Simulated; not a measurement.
## AgSbO3 (Fd-3m): the gap up the ladder of methods

What gap does each level of theory give for AgSbO3 (Fd-3m), and in what time?

Program: an electronic-structure code. Level of theory: density functionals, hybrids and G0W0, plane waves, PAW. Results are calculated unless marked as measured.

This is a report of a sequence of runs, with most program output left out.

In doubt: one-shot GW on d or f shells is unsure (steps 6, 7, 8), so the values of those runs are not to be relied on; masses and optical values from hybrid runs of this build are listed as unsure (steps 7, 8), which bears on the screening that GW takes from such a start.

## 1. Set-up

It takes space group Fd-3m (No. 227, cubic). Conventional cell: a = 10.244 Å, b = 10.244 Å, c = 10.244 Å, α = 90.00°, β = 90.00°, γ = 90.00°. Nearest to Ag lie 6 O at 2.56 Å. Nearest to Sb lie 6 O at 1.96 Å. O has 2 Sb at 1.96 Å and 2 Ag at 2.56 Å nearest. Farther neighbours and most contacts between anions are not listed.

The cell and positions come from the Crystallography Open Database and are kept as given unless a step says otherwise. Spin-orbit coupling is left out unless a step names it. The default PAW set here is soft_2. Its files were made with PBE.

## 2. LDA on the 4×4×4 mesh

Levels along a band path and on the mesh show where this functional puts the band edges.

This step: DFT, LDA, plane waves, PAW.

Input file input.yaml:

```yaml
crystal:
  lattice:
    - [0.0, 5.12212, 5.12212]
    - [5.12212, 0.0, 5.12212]
    - [5.12212, 5.12212, 0.0]
  atoms:
    - { symbol: Ag, position: [0.125, 0.125, 0.125] }
    - { symbol: Ag, position: [0.625, 0.125, 0.125] }
    - { symbol: Ag, position: [0.125, 0.125, 0.625] }
    - { symbol: Ag, position: [0.125, 0.625, 0.125] }
    - { symbol: Sb, position: [0.625, 0.625, 0.625] }
    - { symbol: Sb, position: [0.125, 0.625, 0.625] }
    - { symbol: Sb, position: [0.625, 0.625, 0.125] }
    - { symbol: Sb, position: [0.625, 0.125, 0.625] }
    - { symbol: O, position: [0.551006, 0.948994, 0.948994] }
    - { symbol: O, position: [0.698994, 0.301006, 0.698994] }
    - { symbol: O, position: [0.948994, 0.551006, 0.551006] }
    - { symbol: O, position: [0.301006, 0.698994, 0.301006] }
    - { symbol: O, position: [0.948994, 0.551006, 0.948994] }
    - { symbol: O, position: [0.698994, 0.698994, 0.301006] }
    - { symbol: O, position: [0.551006, 0.948994, 0.551006] }
    - { symbol: O, position: [0.301006, 0.301006, 0.698994] }
    - { symbol: O, position: [0.698994, 0.301006, 0.301006] }
    - { symbol: O, position: [0.948994, 0.948994, 0.551006] }
    - { symbol: O, position: [0.301006, 0.698994, 0.698994] }
    - { symbol: O, position: [0.551006, 0.551006, 0.948994] }
kpoints:
  mp_grid: { grid: [4, 4, 4] }
  band_path:
    path:
      - [[0.0, 0.0, 0.0], [0.5, 0.0, 0.5], [0.625, 0.25, 0.625]]
      - [[0.375, 0.375, 0.75], [0.0, 0.0, 0.0], [0.5, 0.5, 0.5], [0.5, 0.25, 0.75], [0.5, 0.0, 0.5]]
    npoints: 10
hamiltonian:
  xc: lda
scf:
  occupations: { method: fermi_dirac, width: 0.02 }
  n_extra_bands: 10
output:
  eigenvalues: true
```

Launch:

```console
$ dft run input.yaml --threads 24 --pin off --max-ram 82944MiB --backend cuda --events-out ev --progress --plain --runs-dir out --devices 1 --max-vram 78GiB
```

It took 2.6 s on 1 × NVIDIA GB200 (shared by 2 runs) with 24 threads of Arm Neoverse V2, shared host; peak memory 1.2 GiB.

Numbers from this step:

* filled bands: 104
* gap: 0.3658 eV
* valence top at: Γ
* conduction bottom at: Γ
* least direct gap: 0.3658 eV

Over mesh and path the gap is 0.366 eV, direct, at k = Γ.

## 3. LDA+SOC on the 4×4×4 mesh

This run has two-component orbitals with spin-orbit coupling.

This step: DFT, LDA with spin-orbit coupling, plane waves, PAW.

input.yaml, as its differences from that of step 2:

```diff
@@ -30,5 +30,9 @@
     path:
-      - [[0.0, 0.0, 0.0], [0.5, 0.0, 0.5], [0.625, 0.25, 0.625]]
-      - [[0.375, 0.375, 0.75], [0.0, 0.0, 0.0], [0.5, 0.5, 0.5], [0.5, 0.25, 0.75], [0.5, 0.0, 0.5]]
-    npoints: 10
+      - [0.0, 0.0, 0.0]
+      - [0.5, 0.0, 0.5]
+      - [0.625, 0.25, 0.625]
+      - [0.375, 0.375, 0.75]
+      - [0.5, 0.5, 0.5]
+      - [0.5, 0.25, 0.75]
+    npoints: 1
 hamiltonian:
@@ -37,3 +41,6 @@
   occupations: { method: fermi_dirac, width: 0.02 }
-  n_extra_bands: 10
+  n_extra_bands: 20
+magnetization:
+  noncollinear: true
+  spin_orbit: true
 output:
```

Elapsed: 2.3 s, on 1 × NVIDIA GB200 (shared by 2 runs) with 24 threads; peak memory 1.7 GiB.

Numbers from this step:

```yaml
gap: 0.2444 eV
valence_top_at: Γ
conduction_bottom_at: Γ
least_direct_gap: 0.2444 eV
```

Over mesh and listed points the gap is 0.244 eV, direct, at k = Γ. LDA+SOC against LDA: 0.244 − 0.366 = −0.122 eV, with the same mesh, set of files (read in its fully relativistic form for the spin-orbit run) and cutoff, and both edges at the same k points. The spin-orbit run sees mesh and listed points alone, so its gap is an upper bound: the coupling can move an edge off these points, and the change over the zone, its sign included where it is small, is not known.

## 4. HSE06 on the 4×4×4 mesh

HSE06 mixes in a quarter of exact exchange at short range.

This step: DFT, HSE06, plane waves, PAW.

input.yaml, as its differences from that of step 3:

```diff
@@ -38,9 +38,6 @@
 hamiltonian:
-  xc: lda
+  xc: hse06
 scf:
-  occupations: { method: fermi_dirac, width: 0.02 }
-  n_extra_bands: 20
-magnetization:
-  noncollinear: true
-  spin_orbit: true
+  occupations: { method: fixed }
+  n_extra_bands: 10
 output:
```

Wall time 22 s (1 × NVIDIA GB200 (shared by 2 runs) with 24 threads); peak memory 2.8 GiB; 5.8 min of CPU time.

Numbers from this step:

```yaml
gap: 2.211 eV
valence_top_at: L
conduction_bottom_at: Γ
least_direct_gap: 2.223 eV
exact_exchange_fraction: 0.25
```

Over mesh and listed points the gap is 2.211 eV, from k = (0.500, 0.500, 0.500) to k = Γ. The least direct gap found is 2.223 eV, at k = Γ. HSE06 against LDA: 2.211 − 0.366 = +1.845 eV. Mesh, set of files and cutoff are the same, but the valence top lies at another k point, so this need not be the shift of one pair of states.

## 5. PBE0 on the 4×4×4 mesh

PBE0 mixes in a quarter of exact exchange at all distances.

This step: DFT, PBE0, plane waves, PAW.

input.yaml, as its differences from that of step 4:

```diff
@@ -38,3 +38,3 @@
 hamiltonian:
-  xc: hse06
+  xc: pbe0
 scf:
```

Elapsed: 22 s, on 1 × NVIDIA GB200 (shared by 2 runs) with 24 threads; peak memory 2.9 GiB; 5.7 min of CPU time.

Numbers from this step:

- gap: 2.932 eV
- valence top at: L
- conduction bottom at: Γ
- least direct gap: 2.945 eV
- exact-exchange fraction: 0.25

Over mesh and listed points the gap is 2.932 eV, from k = (0.500, 0.500, 0.500) to k = Γ. The least direct gap found is 2.945 eV, at k = Γ. PBE0 against HSE06: 2.932 − 2.211 = +0.721 eV, with the same mesh, files and cutoff, and both edges at the same k points.

## 6. G0W0@LDA, 2×2×2 mesh, 904 empty bands, screening to 130 eV

G0W0 replaces the xc potential by a self-energy built once from the orbitals of the start. Levels are corrected in the window of bands that the input names, at points of the mesh.

This step: G0W0 on LDA, plane waves, PAW.

input.yaml, as its differences from that of step 5:

```diff
@@ -27,18 +27,12 @@
 kpoints:
-  mp_grid: { grid: [4, 4, 4] }
-  band_path:
-    path:
-      - [0.0, 0.0, 0.0]
-      - [0.5, 0.0, 0.5]
-      - [0.625, 0.25, 0.625]
-      - [0.375, 0.375, 0.75]
-      - [0.5, 0.5, 0.5]
-      - [0.5, 0.25, 0.75]
-    npoints: 1
+  mp_grid: { grid: [2, 2, 2] }
 hamiltonian:
-  xc: pbe0
+  xc: lda
 scf:
   occupations: { method: fixed }
-  n_extra_bands: 10
-output:
-  eigenvalues: true
+gw:
+  n_empty_bands: 904
+  ecut_chi: 130.0
+  qp_bands: [v4, c4]
+  qp_kpoints: band_edges
+  screening: { model: contour_deformation }
```

It took 5.3 s on 1 × NVIDIA GB200 (shared by 2 runs) with 24 threads; peak memory 1.9 GiB; 12 s of CPU time.

Numbers from this step:

```
bands summed                                    : 1008
RPA ε∞ on this mesh (eigenvalues)               : 5.124, 5.124, 5.124
plane waves in the screening matrix             : 893
G0W0 gap over the corrected points              : 1.958 eV
k of the valence top                            : 0, 0, -0.5
k of the conduction bottom                      : 0, 0, 0
starting gap on the mesh                        : 0.3636 eV
Z at the valence top                            : 0.7342
Z at the conduction bottom                      : 0.7952
least direct G0W0 gap over the corrected points : 1.977 eV
```

Over all 3 irreducible mesh points the G0W0 gap is 1.958 eV, from k = (0.000, 0.000, -0.500) to k = Γ. The LDA gap of this run on the mesh is 0.364 eV. Other states bound it: the two that bound the G0W0 gap lie 0.368 eV apart in LDA, so state for state the correction is 1.958 − 0.368 = +1.590 eV, while gap against gap it is 1.958 − 0.364 = +1.594 eV.

## 7. G0W0@HSE06, 2×2×2 mesh, 420 empty bands, screening to 78 eV

This step: G0W0 on HSE06, plane waves, PAW.

input.yaml, as its differences from that of step 6:

```diff
@@ -29,3 +29,3 @@
 hamiltonian:
-  xc: lda
+  xc: hse06
 scf:
@@ -33,4 +33,4 @@
 gw:
-  n_empty_bands: 904
-  ecut_chi: 130.0
+  n_empty_bands: 420
+  ecut_chi: 78
   qp_bands: [v4, c4]
```

The job ended after 15 s (1 × NVIDIA GB200 (shared by 2 runs) with 24 threads; peak memory 2 GiB; 82 s of CPU time).

This step gave:

- bands summed: 524
- RPA ε∞ on this mesh (eigenvalues): 3.569, 3.569, 3.569
- plane waves in the screening matrix: 411
- G0W0 gap over the corrected points: 2.771 eV
- k of the valence top: 0, 0, -0.5
- k of the conduction bottom: 0, 0, 0
- starting gap on the mesh: 2.218 eV
- Z at the valence top: 0.7913
- Z at the conduction bottom: 0.8468
- least direct G0W0 gap over the corrected points: 2.803 eV

Over all 3 irreducible mesh points the G0W0 gap is 2.771 eV, from k = (0.000, 0.000, -0.500) to k = Γ. The HSE06 gap of this run on the mesh is 2.218 eV. The two states that bound the G0W0 gap lie that far apart at the start, so the correction of the gap is 2.771 − 2.218 = +0.553 eV. G0W0@HSE06 against G0W0@LDA with 524 bands (a further run, in the table below): 2.771 − 1.861 = +0.910 eV, with the same mesh, files and cutoffs, and both edges at the same k points.

## 8. G0W0@PBE0, 2×2×2 mesh, 420 empty bands, screening to 78 eV

This step: G0W0 on PBE0, plane waves, PAW.

input.yaml, as its differences from that of step 7:

```diff
@@ -29,3 +29,3 @@
 hamiltonian:
-  xc: hse06
+  xc: pbe0
 scf:
```

Run time: 18 s. Hardware: 1 × NVIDIA GB200 (shared by 2 runs) with 24 threads; peak memory 2.1 GiB; 83 s of CPU time.

This step gave:

```yaml
bands_summed: 524
rpa_eps_infinity_on_this_mesh_eigenvalues: 3.366, 3.366, 3.366
plane_waves_in_the_screening_matrix: 411
g0w0_gap_over_the_corrected_points: 3.006 eV
k_of_the_valence_top: 0, 0, -0.5
k_of_the_conduction_bottom: 0, 0, 0
starting_gap_on_the_mesh: 2.954 eV
z_at_the_valence_top: 0.8039
z_at_the_conduction_bottom: 0.8563
least_direct_g0w0_gap_over_the_corrected_points: 3.039 eV
```

Over all 3 irreducible mesh points the G0W0 gap is 3.006 eV, from k = (0.000, 0.000, -0.500) to k = Γ. The PBE0 gap of this run on the mesh is 2.954 eV. The two states that bound the G0W0 gap lie that far apart at the start, so the correction of the gap is 3.006 − 2.954 = +0.052 eV. G0W0@PBE0 against G0W0@HSE06 with 524 bands: 3.006 − 2.771 = +0.235 eV, with the same mesh, files and cutoffs, and both edges at the same k points. The program's warnings for this run: coarse exchange mesh.

## 9. The ladder

Each gap is the least one over the points named; times are wall times on shared hosts, not benchmarks. A G0W0 time includes the run's own self-consistent start. Runs with listed points see these and the mesh alone, so an edge that moves elsewhere is missed. Rows marked * are further runs, not shown as steps, whose inputs differ from the G0W0 step on the same start in the columns given; solver thresholds can differ too. Symmetry makes (0.500, 0.500, 0.500) and (0.000, 0.000, -0.500) one point.

| level | mesh | files, cutoff | bands summed, screening | points | gap (eV) | valence top | conduction bottom | least direct gap (eV) | time |
| --- | --- | --- | --- | --- | --- | --- | --- | --- | --- |
| LDA | 4×4×4 | soft_2 PAW, 420 eV | - | mesh and path | 0.366 | Γ | Γ | 0.366 | 2.6 s |
| LDA+SOC | 4×4×4 | soft_2 PAW, 420 eV | - | mesh and listed points | 0.244 | Γ | Γ | 0.244 | 2.3 s |
| HSE06 | 4×4×4 | soft_2 PAW, 420 eV | - | mesh and listed points | 2.211 | (0.500, 0.500, 0.500) | Γ | 2.223 | 22 s |
| PBE0 | 4×4×4 | soft_2 PAW, 420 eV | - | mesh and listed points | 2.932 | (0.500, 0.500, 0.500) | Γ | 2.945 | 22 s |
| G0W0@LDA* | 2×2×2 | soft_2 PAW, 420 eV | 252, 39 eV | all 3 irreducible mesh points | 2.063 | (0.000, 0.000, -0.500) | Γ | 2.087 | 1.9 s |
| G0W0@LDA* | 2×2×2 | soft_2 PAW, 420 eV | 524, 78 eV | all 3 irreducible mesh points | 1.861 | (0.000, 0.000, -0.500) | Γ | 1.884 | 3 s |
| G0W0@LDA | 2×2×2 | soft_2 PAW, 420 eV | 1008, 130 eV | all 3 irreducible mesh points | 1.958 | (0.000, 0.000, -0.500) | Γ | 1.977 | 5.3 s |
| G0W0@HSE06 | 2×2×2 | soft_2 PAW, 420 eV | 524, 78 eV | all 3 irreducible mesh points | 2.771 | (0.000, 0.000, -0.500) | Γ | 2.803 | 15 s |
| G0W0@PBE0 | 2×2×2 | soft_2 PAW, 420 eV | 524, 78 eV | all 3 irreducible mesh points | 3.006 | (0.000, 0.000, -0.500) | Γ | 3.039 | 18 s |

## 10. Results

```
LDA, over mesh and path                                          : 0.366 eV
LDA+SOC, over mesh and listed points                             : 0.244 eV
HSE06, over mesh and listed points                               : 2.211 eV
PBE0, over mesh and listed points                                : 2.932 eV
G0W0@LDA (1008 bands, 2×2×2), over all 3 irreducible mesh points : 1.958 eV
G0W0@HSE06, over all 3 irreducible mesh points                   : 2.771 eV
G0W0@PBE0, over all 3 irreducible mesh points                    : 3.006 eV
known limits                                                     : finite bands, screening cutoff and k mesh; no spin-orbit coupling in G0W0; d shells not analysed; screening cutoff under 40 eV in some runs
```

The rows run from 0.244 eV (LDA+SOC) to 3.006 eV (G0W0@PBE0). They differ in mesh, bands and screening cutoff of G0W0 and the points over which the gap was sought as well as in level, so only pairs that share these are like for like. LDA+SOC against LDA: 0.244 − 0.366 = −0.122 eV, with the same mesh, set of files (read in its fully relativistic form for the spin-orbit run) and cutoff, and both edges at the same k points. The spin-orbit run sees mesh and listed points alone, so its gap is an upper bound: the coupling can move an edge off these points, and the change over the zone, its sign included where it is small, is not known. PBE0 against HSE06: 2.932 − 2.211 = +0.721 eV, with the same mesh, files and cutoff, and both edges at the same k points. G0W0@HSE06 against G0W0@LDA with 524 bands: 2.771 − 1.861 = +0.910 eV, with the same mesh, files and cutoffs, and both edges at the same k points. G0W0@PBE0 against G0W0@HSE06 with 524 bands: 3.006 − 2.771 = +0.235 eV, with the same mesh, files and cutoffs, and both edges at the same k points. G0W0@LDA (1008 bands, 2×2×2) moves the gap of its own start on the mesh by 1.958 − 0.364 = +1.594 eV, with other states at the edges (they lie 0.368 eV apart at the start). Both edges that LDA shows over mesh and path lie at k points where levels were corrected. G0W0 has the valence top at another k point than that. Levels at other points were not corrected, so a lower G0W0 gap elsewhere in the zone is not ruled out. G0W0@HSE06 moves the gap of its own start on the mesh by 2.771 − 2.218 = +0.553 eV, between the same two levels. Both edges that HSE06 shows over mesh and listed points lie at k points where levels were corrected. Levels at other points were not corrected, so a lower G0W0 gap elsewhere in the zone is not ruled out. G0W0@PBE0 moves the gap of its own start on the mesh by 3.006 − 2.954 = +0.052 eV, between the same two levels. Both edges that PBE0 shows over mesh and listed points lie at k points where levels were corrected. Levels at other points were not corrected, so a lower G0W0 gap elsewhere in the zone is not ruled out. What spin-orbit coupling does to the G0W0 levels was not computed, so no sum with the G0W0 gap is formed. For G0W0@LDA: from 252 bands and 39 eV to 1008 bands and 130 eV the gap moves by 1.958 − 2.063 = −0.105 eV (rung by rung 2.063, 1.861, 1.958 eV); bands and screening cutoff rise together, so their parts are not told apart. The gap turns back along the series (2.063, 1.861, 1.958 eV), so no line is drawn and the limit is not known. The other G0W0 rows are shown at one basis each (524 bands), so their distance from the limit is not known here. For G0W0@PBE0: the program's warnings for this run: coarse exchange mesh. The G0W0 runs are scalar-relativistic. One-shot GW is known to converge slowly in bands for compounds with shallow d shells. The cell holds Ag; the filling of the d shell and its place against the gap were not analysed here. No pair of G0W0 runs that differ in the mesh alone is shown (2×2×2 is a supercell whose nearest images lie 14 Å apart), so the error from the mesh is not known here. G0W0@LDA runs of this series with other atomic data on the same mesh, not shown as steps, give 1.873 eV (hard PAW, 930 eV, 536 bands, screening to 78 eV; the table's row with the same empty bands and screening cutoff has 1.861 eV); where bands and cutoffs differ too, the part of the files is not isolated. A screening cutoff under 40 eV is crude: G0W0@LDA with 252 bands at 39 eV.

[Paths, hosts, dates, memory and timing lines, banners, echoed tables and standing remarks are left out of the program output.]

[Logs are printed without paths, hosts, clocks, repeated set-up lines and the standing remarks that a program may print on its own settings, such as how far it seeks lower states.]

[Runs of the session that timed out or met a known fault of the program may be left out.]

[Cells called generated may have been cut or substituted from an entry of the Crystallography Open Database or the Materials Project.]

[Hosts, paths, dates, database ids (printed as entryN), source tags and the programs' standing remarks are cut or masked in the printed files.]

[Where an RPA ε∞ is given, it is that of the G0W0 mesh and is not shown converged in it. Names of k-points follow the symmetry that the program found, which can be lower than the space group named. Band edges on a path are those of the sampled points; other points can move an edge, and change direct to indirect where valleys lie close.]

[Hybrid gaps are those of their k-mesh and are not shown converged in it.]
